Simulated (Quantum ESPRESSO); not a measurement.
# MoP (P-6m2): coupling and resistivity with EPW, part 2 of 5

Wanted: λ, Tc and ρ(T) of MoP (P-6m2) from Quantum ESPRESSO and EPW.

Quantum ESPRESSO 7.5; DFT LDA, scalar-relativistic, plane waves, PseudoDojo 0.4.1 norm-conserving pseudopotentials.

So far. Step 2 (Relaxation): The volume ends at 13.91 Å³ an atom, -3.1 % from the start. Step 3 (Ground state): The Fermi level lies at 17.84 eV and the pressure is -0.012 GPa.

### Step 4. Phonons on the coarse mesh

ph.x gives the dynamical matrices and the changes of the potential on a coarse q mesh, which EPW interpolates.

The input, ph.in:

```
phonons
&inputph
   prefix = 'x'
   outdir = './tmp'
   tr2_ph = 1.0d-14
   fildyn = 'x.dyn'
   fildvscf = 'dvscf'
   ldisp = .true.
   nq1 = 4
   nq2 = 4
   nq3 = 3
   alpha_mix(1) = 0.5
   amass(1) = 95.95
   amass(2) = 30.9738
/
```

Run with:

```sh
$ OMP_NUM_THREADS=1 mpirun -n 8 ph.x -nk 8 -in ph.in > ph.out
```

Log:

```text
[banner, memory and clock lines left out]
Program PHONON v.7.5

     ./tmp/x.save/

     IMPORTANT: XC functional enforced from input :
     Exchange-correlation= PW
                           (   1   4   0   0   0   0   0)
     Any further DFT definition will be discarded
     Please, verify this is what you really want

     G-vector sticks info

     Reading collected, re-writing distributed wavefunctions in ./tmp/

     Dynamical matrices for ( 4, 4, 3)  uniform grid of q-points
     (   8 q-points):
       N         xq(1)         xq(2)         xq(3)
       1   0.000000000   0.000000000   0.000000000
       2   0.000000000   0.000000000   0.336097773
       3   0.000000000   0.288675140   0.000000000
       4   0.000000000   0.288675140   0.336097773
       5   0.000000000  -0.577350280   0.000000000
       6   0.000000000  -0.577350280   0.336097773
       7   0.250000000   0.433012705   0.000000000
       8   0.250000000   0.433012705   0.336097773

     Number and degeneracy of irreps per q-point
       N         xq(1)         xq(2)         xq(3)   N irreps
       1   0.000000000   0.000000000   0.000000000       4
        2   2   1   1
       2   0.000000000   0.000000000   0.336097773       4
        1   1   2   2
       3   0.000000000   0.288675140   0.000000000       6
     No degeneracy
       4   0.000000000   0.288675140   0.336097773       6
     No degeneracy
       5   0.000000000  -0.577350280   0.000000000       6
     No degeneracy
       6   0.000000000  -0.577350280   0.336097773       6
     No degeneracy
       7   0.250000000   0.433012705   0.000000000       6
     No degeneracy
       8   0.250000000   0.433012705   0.336097773       6
     No degeneracy

     Saving dvscf to file. Distribute only q points, not irreducible representations.

     Calculation of q =    0.0000000   0.0000000   0.0000000

     phonons

     bravais-lattice index     =            0
     lattice parameter (alat)  =       6.0235  a.u.
     unit-cell volume          =     187.7088 (a.u.)^3
     number of atoms/cell      =            2
     number of atomic types    =            2
     kinetic-energy cut-off    =      80.0000  Ry
     charge density cut-off    =     320.0000  Ry
     convergence threshold     =      1.0E-14
     beta                      =       0.5000
     number of iterations used =            4
     Exchange-correlation= PW
                           (   1   4   0   0   0   0   0)

     celldm(1)=    6.02347  celldm(2)=    0.00000  celldm(3)=    0.00000
     celldm(4)=    0.00000  celldm(5)=    0.00000  celldm(6)=    0.00000

     crystal axes: (cart. coord. in units of alat)
               a(1) = (  1.0000  0.0000  0.0000 )
               a(2) = ( -0.5000  0.8660  0.0000 )
               a(3) = (  0.0000  0.0000  0.9918 )

     reciprocal axes: (cart. coord. in units 2 pi/alat)
               b(1) = (  1.0000  0.5774 -0.0000 )
               b(2) = (  0.0000  1.1547  0.0000 )
               b(3) = (  0.0000 -0.0000  1.0083 )

     Atoms inside the unit cell:

     Cartesian axes

     site n.  atom      mass           positions (alat units)
        1  Mo     95.9500   tau(    1) = (    0.00000    0.00000    0.00000  )
        2  P      30.9738   tau(    2) = (   -0.00000    0.57735    0.49589  )

     Computing dynamical matrix for
                    q = (   0.0000000   0.0000000   0.0000000 )

     13 Sym.Ops. (with q -> -q+G )

     G cutoff =  294.0926  (  18203 G-vectors)     FFT grid: ( 36, 36, 36)

     number of k points=    50  Marzari-Vanderbilt smearing, width (Ry)=  0.0200

     PseudoPot. # 1 for Mo read from file:
     ./pseudo/Mo.upf
     Pseudo is Norm-conserving + core correction, Zval = 14.0
     Using radial grid of 1602 points,  6 beta functions with:
                l(1) =   0
                l(2) =   0
                l(3) =   1
                l(4) =   1
                l(5) =   2
                l(6) =   2

     PseudoPot. # 2 for P  read from file:
     ./pseudo/P.upf
     Pseudo is Norm-conserving + core correction, Zval =  5.0
     Using radial grid of 1298 points,  6 beta functions with:
                l(1) =   0
                l(2) =   0
                l(3) =   1
                l(4) =   1
                l(5) =   2
                l(6) =   2

     Mode symmetry, D_3h (-62m) point group:

     Atomic displacements:
     There are    4 irreducible representations

     Representation     1      2 modes -  To be done

     Representation     2      2 modes -  To be done

     Representation     3      1 modes -  To be done

     Representation     4      1 modes -  To be done

     Alpha used in Ewald sum =   2.8000

     Representation #   1 modes #   1   2

     Self-consistent Calculation

     Pert. #  1: Fermi energy shift (Ry) =    -1.7347E-18     1.5673E-37
     Pert. #  2: Fermi energy shift (Ry) =    -2.8912E-18     3.1347E-37

      thresh= 1.000E-02 alpha_mix =  0.500 |ddv_scf|^2 =  1.824E-07

     Pert. #  1: Fermi energy shift (Ry) =    -1.5179E-18    -3.0612E-40
     Pert. #  2: Fermi energy shift (Ry) =     2.1684E-19    -6.1224E-40

      thresh= 4.270E-05 alpha_mix =  0.500 |ddv_scf|^2 =  4.393E-09

     Pert. #  1: Fermi energy shift (Ry) =    -5.0596E-19     6.8877E-41
     Pert. #  2: Fermi energy shift (Ry) =     1.3733E-18     1.8367E-40

      thresh= 6.628E-06 alpha_mix =  0.500 |ddv_scf|^2 =  5.482E-10

     Pert. #  1: Fermi energy shift (Ry) =     8.3122E-19     7.6530E-42
     Pert. #  2: Fermi energy shift (Ry) =    -5.7824E-19     0.0000E+00

      thresh= 2.341E-06 alpha_mix =  0.500 |ddv_scf|^2 =  1.534E-11

     Pert. #  1: Fermi energy shift (Ry) =     1.4456E-19    -9.5662E-43
     Pert. #  2: Fermi energy shift (Ry) =    -7.2280E-19     0.0000E+00

      thresh= 3.917E-07 alpha_mix =  0.500 |ddv_scf|^2 =  1.245E-13

     Pert. #  1: Fermi energy shift (Ry) =    -5.6017E-19     2.8699E-42
     Pert. #  2: Fermi energy shift (Ry) =    -1.4456E-19     9.5662E-43

      thresh= 3.529E-08 alpha_mix =  0.500 |ddv_scf|^2 =  3.111E-15

     End of self-consistent calculation

     Convergence has been achieved

     Representation #   2 modes #   3   4

     Self-consistent Calculation

     Pert. #  1: Fermi energy shift (Ry) =    -2.4575E-18     5.0154E-37
     Pert. #  2: Fermi energy shift (Ry) =     1.7347E-18     5.0154E-37

      thresh= 1.000E-02 alpha_mix =  0.500 |ddv_scf|^2 =  8.268E-06

     Pert. #  1: Fermi energy shift (Ry) =    -8.6736E-19    -2.9387E-39
     Pert. #  2: Fermi energy shift (Ry) =     2.8912E-19     2.1551E-38

      thresh= 2.875E-04 alpha_mix =  0.500 |ddv_scf|^2 =  4.238E-08

[...]
a(2) = (  -0.500000   0.866025   0.000000 )
               a(3) = (   0.000000   0.000000   0.991775 )

     reciprocal axes: (cart. coord. in units 2 pi/alat)
               b(1) = (  1.000000  0.577350 -0.000000 )
               b(2) = (  0.000000  1.154701  0.000000 )
               b(3) = (  0.000000 -0.000000  1.008293 )

     PseudoPot. # 1 for Mo read from file:
     ./pseudo/Mo.upf
     Pseudo is Norm-conserving + core correction, Zval = 14.0
     Using radial grid of 1602 points,  6 beta functions with:
                l(1) =   0
                l(2) =   0
                l(3) =   1
                l(4) =   1
[...]
PseudoPot. # 2 for P  read from file:
     ./pseudo/P.upf
     Pseudo is Norm-conserving + core correction, Zval =  5.0
     Using radial grid of 1298 points,  6 beta functions with:
[...]
atomic species   valence    mass     pseudopotential
     Mo               14.00    95.95000     Mo( 1.00)
     P                 5.00    30.97380     P ( 1.00)

     12 Sym. Ops. (no inversion) found

   Cartesian axes

     site n.     atom                  positions (alat units)
         1        Mo     tau(   1) = (   0.0000000   0.0000000   0.0000000  )
         2        P      tau(   2) = (  -0.0000000   0.5773503   0.4958874  )

     number of k points=  1152  Marzari-Vanderbilt smearing, width (Ry)=  0.0200

     Number of k-points >= 100: set verbosity='high' to print them.

     Dense  grid:    18203 G-vectors     FFT dimensions: (  36,  36,  36)

     The potential is recalculated from file :
     ./tmp/_ph0/x.q_8/x.save/charge-density

     Starting wfcs are   14 atomic wfcs

     Band Structure Calculation
     Davidson diagonalization with overlap

     ethr =  5.26E-11,  avg # of iterations = 15.1

     End of band structure calculation

     Number of k-points >= 100: set verbosity='high' to print the bands.

     the Fermi energy is    17.8357 ev

     Writing config to output data dir ./tmp/_ph0/x.q_8/x.save/ :
     XML data file

     phonons

     bravais-lattice index     =            0
     lattice parameter (alat)  =       6.0235  a.u.
     unit-cell volume          =     187.7088 (a.u.)^3
     number of atoms/cell      =            2
     number of atomic types    =            2
     kinetic-energy cut-off    =      80.0000  Ry
     charge density cut-off    =     320.0000  Ry
     convergence threshold     =      1.0E-14
     beta                      =       0.5000
     number of iterations used =            4
     Exchange-correlation= PW
                           (   1   4   0   0   0   0   0)

     celldm(1)=    6.02347  celldm(2)=    0.00000  celldm(3)=    0.00000
     celldm(4)=    0.00000  celldm(5)=    0.00000  celldm(6)=    0.00000

     crystal axes: (cart. coord. in units of alat)
               a(1) = (  1.0000  0.0000  0.0000 )
               a(2) = ( -0.5000  0.8660  0.0000 )
               a(3) = (  0.0000  0.0000  0.9918 )

     reciprocal axes: (cart. coord. in units 2 pi/alat)
               b(1) = (  1.0000  0.5774 -0.0000 )
               b(2) = (  0.0000  1.1547  0.0000 )
               b(3) = (  0.0000 -0.0000  1.0083 )

     Atoms inside the unit cell:

     Cartesian axes

     site n.  atom      mass           positions (alat units)
        1  Mo     95.9500   tau(    1) = (    0.00000    0.00000    0.00000  )
        2  P      30.9738   tau(    2) = (   -0.00000    0.57735    0.49589  )

     Computing dynamical matrix for
                    q = (   0.2500000   0.4330127   0.3360978 )

     No symmetry!

     G cutoff =  294.0926  (  18203 G-vectors)     FFT grid: ( 36, 36, 36)

     number of k points=  1152  Marzari-Vanderbilt smearing, width (Ry)=  0.0200

     PseudoPot. # 1 for Mo read from file:
     ./pseudo/Mo.upf
     Pseudo is Norm-conserving + core correction, Zval = 14.0
     Using radial grid of 1602 points,  6 beta functions with:
[...]
l(5) =   2
                l(6) =   2

     PseudoPot. # 2 for P  read from file:
     ./pseudo/P.upf
     Pseudo is Norm-conserving + core correction, Zval =  5.0
     Using radial grid of 1298 points,  6 beta functions with:
                l(1) =   0
                l(2) =   0
                l(3) =   1
                l(4) =   1
                l(5) =   2
                l(6) =   2

     Mode symmetry, C_1 (1)     point group:

     Atomic displacements:
     There are    6 irreducible representations

     Representation     1      1 modes -  To be done

     Representation     2      1 modes -  To be done

     Representation     3      1 modes -  To be done

     Representation     4      1 modes -  To be done

     Representation     5      1 modes -  To be done

     Representation     6      1 modes -  To be done

     Alpha used in Ewald sum =   2.8000

     Representation #   1 mode #   1

     Self-consistent Calculation

[...]
End of self-consistent calculation

     Convergence has been achieved

     Representation #   2 mode #   2

     Self-consistent Calculation

[...]
End of self-consistent calculation

     Convergence has been achieved

     Representation #   3 mode #   3

     Self-consistent Calculation

[...]
End of self-consistent calculation

     Convergence has been achieved

     Representation #   4 mode #   4

     Self-consistent Calculation

[...]
End of self-consistent calculation

     Convergence has been achieved

     Representation #   5 mode #   5

     Self-consistent Calculation

[...]
End of self-consistent calculation

     Convergence has been achieved

     Representation #   6 mode #   6

     Self-consistent Calculation

[...]
thresh= 3.142E-04 alpha_mix =  0.500 |ddv_scf|^2 =  7.942E-08

      thresh= 2.818E-05 alpha_mix =  0.500 |ddv_scf|^2 =  3.637E-09

      thresh= 6.030E-06 alpha_mix =  0.500 |ddv_scf|^2 =  2.131E-10

      thresh= 1.460E-06 alpha_mix =  0.500 |ddv_scf|^2 =  4.826E-12

      thresh= 2.197E-07 alpha_mix =  0.500 |ddv_scf|^2 =  1.664E-12

      thresh= 1.290E-07 alpha_mix =  0.500 |ddv_scf|^2 =  7.388E-13

      thresh= 8.595E-08 alpha_mix =  0.500 |ddv_scf|^2 =  2.798E-13

      thresh= 5.290E-08 alpha_mix =  0.500 |ddv_scf|^2 =  4.657E-15

     End of self-consistent calculation

     Convergence has been achieved

     Number of q in the star =   12
     List of q in the star:
          1   0.250000000   0.433012705   0.336097773
          2   0.250000000   0.433012705  -0.336097773
          3  -0.250000000   0.433012714   0.336097773
          4  -0.250000000   0.433012714  -0.336097773
          5   0.250000000  -0.433012714   0.336097773
          6  -0.500000000   0.000000009   0.336097773
          7   0.500000000  -0.000000009   0.336097773
          8  -0.250000000  -0.433012705   0.336097773
          9   0.250000000  -0.433012714  -0.336097773
         10  -0.500000000   0.000000009  -0.336097773
         11  -0.250000000  -0.433012705  -0.336097773
         12   0.500000000  -0.000000009  -0.336097773

     Diagonalizing the dynamical matrix

     q = (    0.250000000   0.433012705   0.336097773 )

 **************************************************************************
     freq (    1) =       5.400580 [THz] =     180.143973 [cm-1]
     freq (    2) =       6.877478 [THz] =     229.407976 [cm-1]
     freq (    3) =       7.892485 [THz] =     263.264950 [cm-1]
     freq (    4) =      11.205758 [THz] =     373.783869 [cm-1]
     freq (    5) =      11.831734 [THz] =     394.664152 [cm-1]
     freq (    6) =      12.287181 [THz] =     409.856227 [cm-1]
 **************************************************************************

     Mode symmetry, C_1 (1)     point group:

     freq (   1-   1) =        180.1  [cm-1]   --> A
     freq (   2-   2) =        229.4  [cm-1]   --> A
     freq (   3-   3) =        263.3  [cm-1]   --> A
     freq (   4-   4) =        373.8  [cm-1]   --> A
     freq (   5-   5) =        394.7  [cm-1]   --> A
     freq (   6-   6) =        409.9  [cm-1]   --> A
```

Elapsed: 32 min, on 8 MPI ranks of Arm Neoverse V2, shared host; 4.3 h of CPU time.

This step gave:

| Quantity | Value |
| --- | --- |
| lowest frequency off the zone centre | 105.0 cm⁻¹ |
| largest magnitude of the acoustic modes at the zone centre, before the sum rule | 7.964 cm⁻¹ |

Frequencies at the irreducible wavevectors:

```csv
q1,q2,q3,star,mode 1 (cm⁻¹),mode 2 (cm⁻¹),mode 3 (cm⁻¹),mode 4 (cm⁻¹),mode 5 (cm⁻¹),mode 6 (cm⁻¹)
0,0,0,1,-8,-8,-0.4,415.3,416.9,416.9
0,0,0.3333,2,162.7,162.7,250,347.1,347.1,457.1
0,0.25,0,6,105,141.9,187.1,392,405.6,444.8
0,0.25,0.3333,12,167.1,193.5,270.6,355.8,378.1,427.4
0,-0.5,0,3,129.4,208,238.9,363.3,392.7,450.2
0,-0.5,0.3333,6,189.5,200.3,257.2,362,398.6,424.6
0.25,0.25,0,6,175.8,201.6,229.7,364,395.7,439.3
0.25,0.25,0.3333,12,180.1,229.4,263.3,373.8,394.7,409.9
```

The lowest mode off the zone centre lies at 105 cm⁻¹ and the highest of all solved modes at 457 cm⁻¹, so the solved wavevectors are stable. The acoustic modes at the centre lie within 8.0 cm⁻¹ of zero before the sum rule is imposed.

### Step 5. Bands for the check

Bands on a path serve later as the test of the Wannier interpolation; inside the frozen window, points that lie on the coarse mesh match by construction, and those between them test it.

The input, bands.in:

```
&control
   calculation = 'bands'
   prefix = 'x'
   outdir = './tmp'
   pseudo_dir = './pseudo'
   verbosity = 'high'
/
&system
   ibrav = 0
   nat = 2
   ntyp = 2
   ecutwfc = 80.0
   occupations = 'smearing'
   smearing = 'mv'
   degauss = 0.02
   nbnd = 42
/
&electrons
   conv_thr = 1.0d-10
/
ATOMIC_SPECIES
 Mo     95.9500  Mo.upf
 P      30.9738  P.upf
CELL_PARAMETERS angstrom
     3.187484500    0.000000000    0.000000000
    -1.593742200    2.760442500    0.000000000
     0.000000000    0.000000000    3.161267100
ATOMIC_POSITIONS crystal
 Mo     0.000000000   0.000000000   0.000000000
 P      0.333333300   0.666666700   0.500000000
K_POINTS crystal
45
 0.00000000 0.00000000 0.00000000 0.02222222
 0.05000000 0.00000000 0.00000000 0.02222222
 0.10000000 0.00000000 0.00000000 0.02222222
 0.15000000 0.00000000 0.00000000 0.02222222
[the list of k-points goes on]
```

Run with:

```sh
$ OMP_NUM_THREADS=1 mpirun -n 8 pw.x -nk 8 -in bands.in > bands.out
```

Log:

```text
[banner, memory and clock lines left out]
[...]
number of Kohn-Sham states=           42
     number of k points=    45  Marzari-Vanderbilt smearing, width (Ry)=  0.0200
```

Run time: 7.3 s. Hardware: 8 MPI ranks.

### Step 6. States on the coarse mesh

Wannier functions need the states on a full uniform k mesh, and the couplings need it to be a multiple of the q mesh.

The input, nscf.in:

```
&control
   calculation = 'nscf'
   prefix = 'x'
   outdir = './tmp'
   pseudo_dir = './pseudo'
   verbosity = 'high'
/
&system
   ibrav = 0
   nat = 2
   ntyp = 2
   ecutwfc = 80.0
   occupations = 'smearing'
   smearing = 'mv'
   degauss = 0.02
   nbnd = 42
/
&electrons
   conv_thr = 1.0d-11
/
ATOMIC_SPECIES
 Mo     95.9500  Mo.upf
 P      30.9738  P.upf
CELL_PARAMETERS angstrom
     3.187484500    0.000000000    0.000000000
    -1.593742200    2.760442500    0.000000000
     0.000000000    0.000000000    3.161267100
ATOMIC_POSITIONS crystal
 Mo     0.000000000   0.000000000   0.000000000
 P      0.333333300   0.666666700   0.500000000
K_POINTS crystal
384
 0.00000000 0.00000000 0.00000000 0.00260417
 0.00000000 0.00000000 0.16666667 0.00260417
 0.00000000 0.00000000 0.33333333 0.00260417
 0.00000000 0.00000000 0.50000000 0.00260417
[the list of k-points goes on]
```

Run with:

```sh
$ OMP_NUM_THREADS=1 mpirun -n 8 pw.x -nk 8 -in nscf.in > nscf.out
```

Log:

```text
[banner, memory and clock lines left out]
[...]
number of Kohn-Sham states=           42
     number of k points=   384  Marzari-Vanderbilt smearing, width (Ry)=  0.0200
     the Fermi energy is    17.9147 ev
```

The job ended after 55 s (8 MPI ranks).

This step gave:

* Fermi energy: 17.91 eV

(Part 2 of 5 ends here.)

[The logs of pw.x and epw.x are selected lines.]

[Logs are printed without paths, hosts, clocks, repeated set-up lines and the standing remarks that a program may print on its own settings, such as how far it seeks lower states.]

[Hosts, paths, dates, database ids (printed as entryN), source tags and the programs' standing remarks are cut or masked in the printed files.]
